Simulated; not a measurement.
**Bilayer P: surface electronic structure**

How far below the vacuum do the levels of bilayer P lie, and where along the normal do they sit?

Calculated with an electronic-structure code; DFT, PBE, plane-wave PAW, default files, scalar-relativistic.

### Step 1. The structure

Symmetry: Cmce, No. 64, orthorhombic system. The conventional cell has a = 3.316 Å, b = 10.484 Å, c = 4.379 Å, α = 90.00°, β = 90.00°, γ = 90.00°. P has 3 P at 2.22 to 2.24 Å nearest.

### Step 2. The crystal that the slab is cut from

The crystal itself, as given and without relaxation, is the reference for what the surface changes.

Contents of input.yaml:

```yaml
crystal:
  lattice:
    - [1.6582, -5.242, 0.0]
    - [1.6582, 5.242, 0.0]
    - [0.0, 0.0, 4.3793]
  atoms:
    - { symbol: P, position: [0.39838, 0.60162, 0.41932] }
    - { symbol: P, position: [0.10162, 0.89838, 0.91932] }
    - { symbol: P, position: [0.60162, 0.39838, 0.58068] }
    - { symbol: P, position: [0.89838, 0.10162, 0.08068] }
kpoints:
  mp_grid: { grid: [8, 8, 6] }
scf:
  occupations: { method: fermi_dirac, width: 0.02 }
  n_extra_bands: 12
hamiltonian:
  xc: pbe
  pseudopotentials: { kind: paw }
output:
  forces: true
  stress: true
  efg: { contact_densities: true }
  dos:
    projected: true
    de: 0.05
    e_range: [-30, 12]
    nscf_kmesh: { grid: [12, 12, 10] }
```

Command:

```sh
> dft run input.yaml --threads 2 --pin off --max-ram 4096MiB --backend cpu --events-out ev --progress --plain --runs-dir out
```

Numbers of over 12 decimals in the logs are rounded to 6 here.

Log:

```text
scf.n_extra_bands = 12 over 10 filled bands (N_el = 20.0): the run solves 22 bands
Engine: dft, aarch64-unknown-linux-gnu
Pseudopotentials: kind: paw
Pseudopotential: P, paw, valence charge 5, recommended cutoff 420 eV (normal), P.paw
Functional definition: PBE
  parameter kappa = 0.804
  parameter beta = 0.066725
  exchange = pbe_x(kappa = kappa, mu = beta*pi^2/3)
  correlation = pbe_c(beta = beta)
Crystal: 4 atoms, lattice volume = 76.132 Å³
Basis set: ecut = 420 eV, 1491 PW (Γ), exchange–correlation on 80×80×60 points (8 copies of the dense FFT grid, shifted against one another)
Bands: 22, of which v1, the nominal top of the filled ones, is band 10 counted from 1 (9 counted from 0)
Symmetry: 8 space group operations
Space group: Cmce (ITA 64), of the structure as read, at distance tolerance 4.2e-5 Å
k-points: 84 of 384
Non-local potential: P, projectors of the file, l = 0: 2, l = 1: 2, l = 2: 2
PAW form: soft (Blöchl's): semilocal exchange-correlation on the pseudo side does not see the compensation charge
PAW one-centre angular grid: P, 110 points (default); XC on 64 Gauss nodes
Initial density: superposition of atomic densities (neutral atoms: chi_scale 0, normalization atom), corrected by the library's trained network
Initial wavefunctions: pseudopotential atomic-orbital guess
Functional: x = pbe(κ = 0.804, μ = 0.219515), c = pbe(β = 0.066725)
SCF iter   1: F=—  HF=-3022.654576 eV  |F-HF|=—  |Δ(HF+E_count)|=         —  Δρ=2.06e-3  dr2=2.10e-3  ethr=1.77e-3  ⟨swp⟩=7.4  Hψ=12172  notcnv=0  defer=75
preconditioner: auto → none  [insulator: Δε(μ)=0.153 eV  Ē_g=12.264 eV  σ=0.020 eV  W_gap=0.96  n_scr=12 (ndim 8)  ℏωp=19.0 eV  f_vac=0.000  D(μ)=0.03/eV (n_scr^D=0)  ε∞_Penn≈3.4]
SCF iter   2: F=—  HF=-3022.654118 eV  |F-HF|=—  |Δ(HF+E_count)|=   4.58e-4  Δρ=1.04e-3  dr2=6.96e-4  ethr=1.05e-5  ⟨swp⟩=3.2  Hψ=4113  notcnv=0  defer=459
SCF iter   3: F=—  HF=-3022.654067 eV  |F-HF|=—  |Δ(HF+E_count)|=   5.15e-5  Δρ=4.57e-4  dr2=1.45e-4  ethr=3.48e-6  ⟨swp⟩=2.0  Hψ=1856  notcnv=0  defer=459
SCF iter   4: F=—  HF=-3022.654079 eV  |F-HF|=—  |Δ(HF+E_count)|=   1.23e-5  Δρ=1.44e-4  dr2=1.17e-5  ethr=7.27e-7  ⟨swp⟩=2.8  Hψ=2535  notcnv=0  defer=459
SCF iter   5: F=—  HF=-3022.654090 eV  |F-HF|=—  |Δ(HF+E_count)|=   1.07e-5  Δρ=5.07e-5  dr2=2.26e-6  ethr=5.84e-8  ⟨swp⟩=2.3  Hψ=2043  notcnv=0  defer=459
SCF iter   6: F=—  HF=-3022.654090 eV  |F-HF|=—  |Δ(HF+E_count)|=   1.67e-8  Δρ=1.57e-5  dr2=4.18e-7  ethr=1.13e-8  ⟨swp⟩=2.6  Hψ=2399  notcnv=0  defer=459
SCF iter   7: F=-3022.654090 eV  HF=-3022.654090 eV  |F-HF|=4.69e-8  |Δ(HF+E_count)|=   1.19e-7  Δρ=6.11e-6  dr2=5.85e-8  ethr=5.00e-10  ⟨swp⟩=11.1  Hψ=10445  notcnv=0
SCF 1 converged in 7 iterations: F = -3022.654090 eV  dr2 = 5.85e-8
  greatest PAW one-centre occupation: 0.811 electrons in one spin orbital (limit 2), on the P atom at site 3 (counted from 0), in its partial waves of l = 0
NSCF: frozen V_eff on 258 k-points
SCF converged after 7 iterations
Free energy (F): -3022.654090 eV
Harris-Foulkes:  -3022.654090 eV  (|F-HF|=4.69e-8)
Internal energy: -3022.654029 eV  (E = F + TS)
E sigma→0 (E₀):  -3022.654059 eV
Entropy (-TS):   -0.000061 eV (-0.015 meV/atom)
Fermi energy:    7.739588 eV
--- Per-component energies (eV) ---
  E_band       = 17.198661
  E_kinetic    = 280.566184
  E_local      = -276.799596  (includes V_loc(G=0)·N_el)
  E_nonlocal   = 135.695849
  E_hartree    = 75.086869
  E_xc         = -245.372787
  E_vxc        = -242.313789  (∫ρ·V_xc dr)
  E_paw        = -2277.327696  (= ΣΔE_a)
  E_vpaw       = -30.121480  (= ΣTr[D̂ρ^β])
  E_aug_tail   = 0.000013  (compensation charges beyond the density's cutoff)
  E_ewald      = -714.502864
  E_smearing   = -0.000061  (= −TS)
  E_closure    = 0.000000  (closes the sum)
  Σ components = -3022.654090   (vs F -3022.654090, Δ=0.00e0)
--- Forces (eV/Å), atoms counted from 1 ---
  atom   1  P      0.00000000     0.09548890     0.05436473
  atom   2  P      0.00000000    -0.09548890     0.05436473
  atom   3  P      0.00000000    -0.09548890    -0.05436473
  atom   4  P      0.00000000     0.09548890    -0.05436473
  max |Σ_I F_I| component: 2.08e-17 eV/Å
--- Stress (GPa, compression-positive) ---
        1.649756       0.000000       0.000000
        0.000000       2.717338       0.000000
        0.000000       0.000000       1.972057
  P = ⅓ Tr σ = 2.1131 GPa (21.131 kbar)
--- PAW observables at the nuclei: V_zz in 10²¹ V/m², potentials from the cell's mean, atoms counted from 1 ---
  atom   1  P  V_zz =    -7.559841   η = 0.0422   by run symmetry: allowed
            electrostatic potential = -1493.031941 V   contact ρ = 16026.602995 e/Å³
  atom   2  P  V_zz =    -7.559841   η = 0.0422   by run symmetry: allowed
            electrostatic potential = -1493.031941 V   contact ρ = 16026.602995 e/Å³
  atom   3  P  V_zz =    -7.559841   η = 0.0422   by run symmetry: allowed
            electrostatic potential = -1493.031941 V   contact ρ = 16026.602995 e/Å³
  atom   4  P  V_zz =    -7.559841   η = 0.0422   by run symmetry: allowed
            electrostatic potential = -1493.031941 V   contact ρ = 16026.602995 e/Å³
--- Band table (eV; the first three rows and the last of 84) ---
  k-point 0: bands = [... 6 lower, 3.5994, 4.8064, 5.0828, 6.2872, 8.3968, 8.7542, 9.5192, 10.6493, ... 8 higher]
  k-point 1: bands = [... 6 lower, 3.7166, 5.0367, 5.4009, 5.8419, 8.7702, 9.3046, 9.5221, 10.3404, ... 8 higher]
  k-point 2: bands = [... 6 lower, 4.0395, 4.8448, 4.8953, 6.9630, 8.7991, 9.1425, 10.0038, 10.9962, ... 8 higher]
  k-point 83: bands = [... 6 lower, 5.0625, 5.0625, 6.0168, 6.0168, 9.0341, 9.0341, 10.2300, 10.2300, ... 8 higher]
```

It took 12 s on 2 threads of Arm Neoverse V1, shared host; peak memory 0.45 GiB; 23 s of CPU time.

This step gave:

| Quantity | Value |
| --- | --- |
| free energy | -3022.6541 eV |
| Fermi energy | 7.740 eV |
| gap by band count | 0.1562 eV |
| symmetry operations | 8 |
| pressure | 2.113 GPa |
| zero of energy | Fermi level |
| share of occupied states in no projected shell | 0.0157 of the occupied states in the window |
| DOS at the Fermi level | 0.0249 states/eV/cell |

This run's widths, added to any smearing of the DOS itself: Gaussian 0.45 eV, Lorentzian 0.2 eV. The intensity by binding energy, zero at the Fermi level; values in % of the maximum within 13 eV:

| binding energy (eV) | 21.2 eV | 100 eV | 600 eV | 1486.7 eV | 9251.7 eV |
| --- | --- | --- | --- | --- | --- |
| -1.0 | 1.09 | 1.16 | 1.02 | 0.707 | 0.478 |
| -0.5 | 1.63 | 1.73 | 1.51 | 1.03 | 0.683 |
| 0.0 | 3.78 | 3.94 | 3.39 | 2.27 | 1.46 |
| 0.5 | 11.3 | 11.6 | 9.89 | 6.51 | 4.06 |
| 1.0 | 33.5 | 34.6 | 29.6 | 19.7 | 12.5 |
| 1.5 | 71.6 | 74.6 | 64.4 | 43.3 | 28.0 |
| 2.0 | 92.3 | 96.7 | 84.2 | 57.2 | 37.7 |
| 2.5 | 81.0 | 83.5 | 71.3 | 47.1 | 29.6 |
| 3.0 | 77.6 | 77.6 | 63.7 | 39.7 | 22.3 |
| 3.5 | 94.7 | 94.3 | 77.1 | 47.7 | 26.4 |
| 4.0 | 97.1 | 97.4 | 80.4 | 50.4 | 28.7 |
| 4.5 | 85.0 | 86.6 | 72.8 | 47.0 | 28.4 |
| 5.0 | 67.2 | 70.8 | 62.1 | 42.6 | 28.5 |
| 5.5 | 92.3 | 94.6 | 80.2 | 52.5 | 32.5 |
| 6.0 | 89.6 | 88.6 | 71.7 | 43.6 | 23.3 |
| 6.5 | 61.1 | 60.8 | 49.7 | 30.6 | 16.9 |
| 7.0 | 32.8 | 36.4 | 33.6 | 24.8 | 18.3 |
| 7.5 | 17.7 | 24.4 | 27.1 | 24.0 | 21.8 |
| 8.0 | 16.4 | 25.4 | 30.4 | 28.5 | 27.2 |
| 8.5 | 17.9 | 29.4 | 36.3 | 35.0 | 34.0 |
| 9.0 | 21.1 | 36.2 | 45.7 | 44.6 | 43.8 |
| 9.5 | 31.6 | 57.0 | 74.0 | 73.4 | 73.0 |
| 10.0 | 39.3 | 73.0 | 95.9 | 96.0 | 96.0 |
| 10.5 | 26.7 | 50.2 | 66.0 | 66.2 | 66.3 |
| 11.0 | 12.8 | 26.8 | 35.7 | 36.0 | 36.3 |
| 11.5 | - | 10.2 | 13.8 | 14.0 | 14.2 |
| 12.0 | - | 23.4 | 32.8 | 34.0 | 35.0 |
| 12.5 | - | 52.1 | 74.4 | 78.2 | 81.0 |
| 13.0 | - | 62.2 | 89.2 | 93.9 | 97.4 |
| 13.5 | - | 57.1 | 81.5 | 85.6 | 88.6 |
| 14.0 | - | 45.3 | 64.4 | 67.5 | 69.8 |
| 14.5 | - | 40.0 | 57.1 | 60.0 | 62.1 |
| 15.0 | - | 36.9 | 53.5 | 56.6 | 58.9 |
| 15.5 | - | 31.3 | 46.5 | 49.9 | 52.4 |
| 16.0 | - | 10.5 | 15.8 | 17.1 | 18.0 |
| 16.5 | - | 2.07 | 2.99 | 3.15 | 3.27 |
| 17.0 | - | 1.10 | 1.53 | 1.59 | 1.63 |

Recipe: projected DOS times atomic cross section and asymmetry factor (linear light, 0° from the polarisation), occupied states only, Fermi edge at 300 K, a Lorentzian width of 0.2 eV growing by 0 eV per eV of binding energy, and a resolution of 0.45 eV. Curves are cut 10 eV under the photon energy, above any shell that the free atom's threshold puts out of reach, or at the lower edge of the window: 11.2 eV at 21.2 eV, 17.4 eV at 100 eV, 17.4 eV at 600 eV, 17.4 eV at 1486.7 eV and 17.4 eV at 9251.7 eV. Matrix elements of the solid and inelastic losses aren't modelled, nor non-dipole terms, which matter above 3 keV.

How the area divides among the shells (%):

| shell | 21.2 eV | 100 eV | 600 eV | 1486.7 eV | 9251.7 eV |
| --- | --- | --- | --- | --- | --- |
| P 3s | 5.9 | 36.1 | 57.4 | 77.1 | 96.6 |
| P 3p | 94.1 | 63.9 | 42.6 | 22.9 | 3.4 |

The DOS rests on a finite mesh, so a small value at the Fermi level is uncertain. At the Fermi level the DOS is 0.02 states/eV a cell, a small value.

### Step 3. Relaxation

System of this step: P. The cell holds 8 atoms: 8 P. Cell: a = 4.379 Å, b = 3.316 Å, c = 22.373 Å, α = 90.0°, β = 90.0°, γ = 90.0°. It derives from P. How the cell was made: sheets cut from a layered crystal; 2 sheets. Regions: L1, 2 atoms (2 P); L2, 2 atoms (2 P); L3, 2 atoms (2 P); rest, 2 atoms (2 P). Vacuum lies along c.

Levels and vacuum steps follow bond lengths, so the atoms are relaxed first. A dispersion term is on, which sets the spacing of the sheets.

Contents of input.yaml:

```yaml
crystal:
  lattice:
    - [4.3793, 0.0, 0.0]
    - [0.0, 3.3164, 0.0]
    - [0.0, 0.0, 22.37276816]
  atoms:
    - { symbol: P, position: [0.41932, 0.5, 0.664771031] }
    - { symbol: P, position: [0.08068, 0.0, 0.664771031] }
    - { symbol: P, position: [0.91932, 0.0, 0.569531669] }
    - { symbol: P, position: [0.58068, 0.5, 0.569531669] }
    - { symbol: P, position: [0.41932, 0.0, 0.430468331] }
    - { symbol: P, position: [0.08068, 0.5, 0.430468331] }
    - { symbol: P, position: [0.91932, 0.5, 0.335228969] }
    - { symbol: P, position: [0.58068, 0.0, 0.335228969] }
kpoints:
  mp_grid: { grid: [6, 6, 1] }
scf:
  occupations: { method: fermi_dirac, width: 0.02 }
  n_extra_bands: 8
hamiltonian:
  xc: pbe
  pseudopotentials: { kind: paw }
  dispersion: d3bj
output:
  forces: true
  write_potential: true
  volumetric_format: []
relax:
  f_tol: 0.03
  max_steps: 45
```

Log:

```text
[...]
Crystal: 8 atoms, lattice volume = 324.931 Å³
Basis set: ecut = 420 eV, 6403 PW (Γ), exchange–correlation on 60×48×300 points (8 copies of the dense FFT grid, shifted against one another)
Bands: 28, of which v1, the nominal top of the filled ones, is band 20 counted from 1 (19 counted from 0)
Symmetry: 8 space group operations
[...]
k-points: 16 of 36
[...]
SCF iter   1: F=—  HF=-6047.724481 eV  |F-HF|=—  |Δ(HF+E_count)|=         —  Δρ=1.88e-3  dr2=9.73e-2  ethr=1.77e-3  ⟨swp⟩=10.2  Hψ=3125  notcnv=0
[...]
SCF iter   6: F=-6047.714321 eV  HF=-6047.714321 eV  |F-HF|=5.48e-8  |Δ(HF+E_count)|=   1.03e-6  Δρ=9.68e-6  dr2=4.58e-7  ethr=2.15e-8  ⟨swp⟩=11.3  Hψ=4106  notcnv=0
SCF 1 converged in 6 iterations: F = -6047.714321 eV  dr2 = 4.58e-7
[...]
relax step   1: F+E_penalty+E_count = -6047.71432108 eV  Δ(F+E_penalty+E_count) = +0.000e0 eV  max|allowed force component| = 7.037e-2 eV/Å  Δτ_max = 0.0000 Å  (6 SCF iters, dr2 threshold 2.25e-5 eV, accepted)
[...]
iter 1 solved again at ethr=6.51e-4 eV; its pass at ethr=3.10e-3 eV (dr2=2.60e-1 eV) is discarded
[...]
SCF iter   8: F=-6047.690758 eV  HF=-6047.690758 eV  |F-HF|=1.35e-9  |Δ(HF+E_count)|=   2.35e-7  Δρ=2.00e-6  dr2=2.40e-8  ethr=2.50e-10  ⟨swp⟩=10.9  Hψ=3427  notcnv=0
SCF 2 converged in 8 iterations: F = -6047.690758 eV  dr2 = 2.40e-8
[...]
relax step   2: F+E_penalty+E_count = -6047.69075835 eV  Δ(F+E_penalty+E_count) = +2.356e-2 eV  max|allowed force component| = 1.103e-1 eV/Å  Δτ_max = 0.1934 Å  (8 SCF iters, rejected (line search))
SCF iter   1: F=—  HF=-6047.732583 eV  |F-HF|=—  |Δ(HF+E_count)|=         —  Δρ=6.26e-3  dr2=7.34e-2  ethr=1.73e-3  ⟨swp⟩=5.6  Hψ=1781  notcnv=0  defer=48
[...]
SCF iter   7: F=-6047.724394 eV  HF=-6047.724394 eV  |F-HF|=7.76e-9  |Δ(HF+E_count)|=   1.03e-7  Δρ=2.67e-6  dr2=4.16e-8  ethr=2.50e-10  ⟨swp⟩=11.7  Hψ=3600  notcnv=0
SCF 3 converged in 7 iterations: F = -6047.724394 eV  dr2 = 4.16e-8
relax step   3: F+E_penalty+E_count = -6047.72439360 eV  Δ(F+E_penalty+E_count) = -1.007e-2 eV  max|allowed force component| = 4.165e-2 eV/Å  Δτ_max = 0.0942 Å  (7 SCF iters, accepted)
[...]
relax step   4: F+E_penalty+E_count = -6047.72248836 eV  Δ(F+E_penalty+E_count) = +1.905e-3 eV  max|allowed force component| = 1.059e-1 eV/Å  Δτ_max = 0.0149 Å  (6 SCF iters, rejected (line search))
SCF iter   1: F=—  HF=-6047.725121 eV  |F-HF|=—  |Δ(HF+E_count)|=         —  Δρ=4.35e-4  dr2=4.96e-4  ethr=1.11e-5  ⟨swp⟩=4.2  Hψ=1443  notcnv=0  defer=50
[...]
SCF iter   6: F=-6047.725056 eV  HF=-6047.725056 eV  |F-HF|=1.17e-9  |Δ(HF+E_count)|=   2.47e-8  Δρ=8.65e-7  dr2=4.78e-9  ethr=2.50e-10  ⟨swp⟩=10.3  Hψ=3232  notcnv=0
SCF 5 converged in 6 iterations: F = -6047.725056 eV  dr2 = 4.78e-9
relax step   5: F+E_penalty+E_count = -6047.72505636 eV  Δ(F+E_penalty+E_count) = -6.628e-4 eV  max|allowed force component| = 8.272e-3 eV/Å  Δτ_max = 0.0073 Å  (6 SCF iters, accepted)
NSCF: frozen V_eff on 16 k-points
the band table was solved once a step of the walk had ended and its energy, with any forces and stress, was formed, with the checks that follow a solve (2929 applications of the Hamiltonian). They found nothing against the state; the energy, forces and stress were not computed again (output.eigenvalues in the input reference)
SCF converged after 6 iterations
Free energy (F): -6047.725056 eV
[...]
Internal energy: -6047.724940 eV  (E = F + TS)
E sigma→0 (E₀):  -6047.724998 eV
Entropy (-TS):   -0.000116 eV (-0.015 meV/atom)
Fermi energy:    1.308184 eV
[...]
--- Forces (eV/Å), atoms counted from 1 ---
  atom   1  P      0.00369767     0.00000000     0.00656727
  atom   2  P     -0.00369767     0.00000000     0.00656727
  atom   3  P      0.00827164     0.00000000     0.00812674
  atom   4  P     -0.00827164     0.00000000     0.00812674
  atom   5  P      0.00827164     0.00000000    -0.00812674
  atom   6  P     -0.00827164     0.00000000    -0.00812674
  atom   7  P      0.00369767     0.00000000    -0.00656727
  atom   8  P     -0.00369767     0.00000000    -0.00656727
  max |Σ_I F_I| component: 5.55e-17 eV/Å
--- Band table (eV; the first three rows and the last of 16) ---
  k-point 0: bands = [... 16 lower, -1.0444, -0.9480, 0.1972, 1.2127, 1.4478, 1.9780, 2.0329, 2.2872, ... 4 higher]
  k-point 1: bands = [... 16 lower, -1.3296, -0.7804, 0.2271, 0.8314, 1.7249, 2.1535, 2.7767, 2.9047, ... 4 higher]
  k-point 2: bands = [... 16 lower, -1.3616, -0.9104, -0.4508, -0.3300, 1.4200, 1.6347, 2.6230, 2.7006, ... 4 higher]
  k-point 15: bands = [... 16 lower, -0.7671, -0.7671, -0.7671, -0.7671, 3.1719, 3.1719, 3.1719, 3.1719, ... 4 higher]
--- Relaxed structure (5 steps of the walk, 3 accepted, 0 SCFs on fresh bases) ---
  F+E_penalty+E_count = -6047.72505636 eV   max|allowed force component| = 8.272e-3 eV/Å
  atoms:
    - { symbol: P, position: [0.419329, 0.5, 0.660976] }
    - { symbol: P, position: [0.080671, 0, 0.660976] }
    - { symbol: P, position: [0.919948, 0, 0.565611] }
    - { symbol: P, position: [0.580052, 0.5, 0.565611] }
    - { symbol: P, position: [0.419948, 0, 0.434389] }
    - { symbol: P, position: [0.080052, 0.5, 0.434389] }
    - { symbol: P, position: [0.919329, 0.5, 0.339024] }
    - { symbol: P, position: [0.580671, 0, 0.339024] }
```

Wall time 24 s (2 threads); peak memory 0.54 GiB.

Relaxation path:

| step | energy less that of the first step (eV) | largest force component (eV/Å) |
| --- | --- | --- |
| 1 | 0.0000 | 0.0704 |
| 2 | 0.0236 | 0.1103 |
| 3 | -0.0101 | 0.0417 |
| 4 | -0.0082 | 0.1059 |
| 5 | -0.0107 | 0.0083 |

Relaxation steps 2, 4 were tried and not accepted.

Forces are held to the 8 operations that the run works with; a distortion that breaks them can't arise in this run.

The atoms that moved most (Å):

| atom | dx | dy | dz | length |
| --- | --- | --- | --- | --- |
| P6 | -0.003 | 0.000 | 0.088 | 0.088 |
| P5 | 0.003 | 0.000 | 0.088 | 0.088 |
| P4 | -0.003 | 0.000 | -0.088 | 0.088 |
| P3 | 0.003 | 0.000 | -0.088 | 0.088 |
| P1 | 0.000 | 0.000 | -0.085 | 0.085 |
| P2 | 0.000 | 0.000 | -0.085 | 0.085 |
| P7 | 0.000 | 0.000 | 0.085 | 0.085 |
| P8 | 0.000 | 0.000 | 0.085 | 0.085 |

Final coordinates:

```cif
data_structure
_symmetry_space_group_name_H-M 'P 1'
_symmetry_Int_Tables_number 1
_cell_length_a 4.3793
_cell_length_b 3.3164
_cell_length_c 22.3728
_cell_angle_alpha 90.000
_cell_angle_beta 90.000
_cell_angle_gamma 90.000
_cell_volume 324.93
loop_
_atom_site_label
_atom_site_type_symbol
_atom_site_fract_x
_atom_site_fract_y
_atom_site_fract_z
_atom_site_occupancy
P1 P 0.41933 0.50000 0.66098 1
P2 P 0.08067 0.00000 0.66098 1
P3 P 0.91995 0.00000 0.56561 1
P4 P 0.58005 0.50000 0.56561 1
P5 P 0.41995 0.00000 0.43439 1
P6 P 0.08005 0.50000 0.43439 1
P7 P 0.91933 0.50000 0.33902 1
P8 P 0.58067 0.00000 0.33902 1
```

This step gave:

- free energy: -6047.7251 eV
- energy at zero smearing: -6047.7250 eV
- Fermi energy: 1.308 eV
- gap by band count: 0.2074 eV
- work function, upper face: 4.351 eV
- work function, lower face: 4.351 eV

The relaxation ends 1.3 meV an atom lower, with a largest force component of 0.0083 eV/Å.

[end of part 1 of 3]

[Logs are printed without paths, hosts, clocks, repeated set-up lines and the standing remarks that a program may print on its own settings, such as how far it seeks lower states.]

[Hosts, paths, dates, database ids (printed as entryN), source tags and the programs' standing remarks are cut or masked in the printed files.]

[Maps of the electrostatic potential energy from the program leave out the sawtooth potential of an applied field or a dipole correction, so their vacuum need not be flat; work functions include it.]
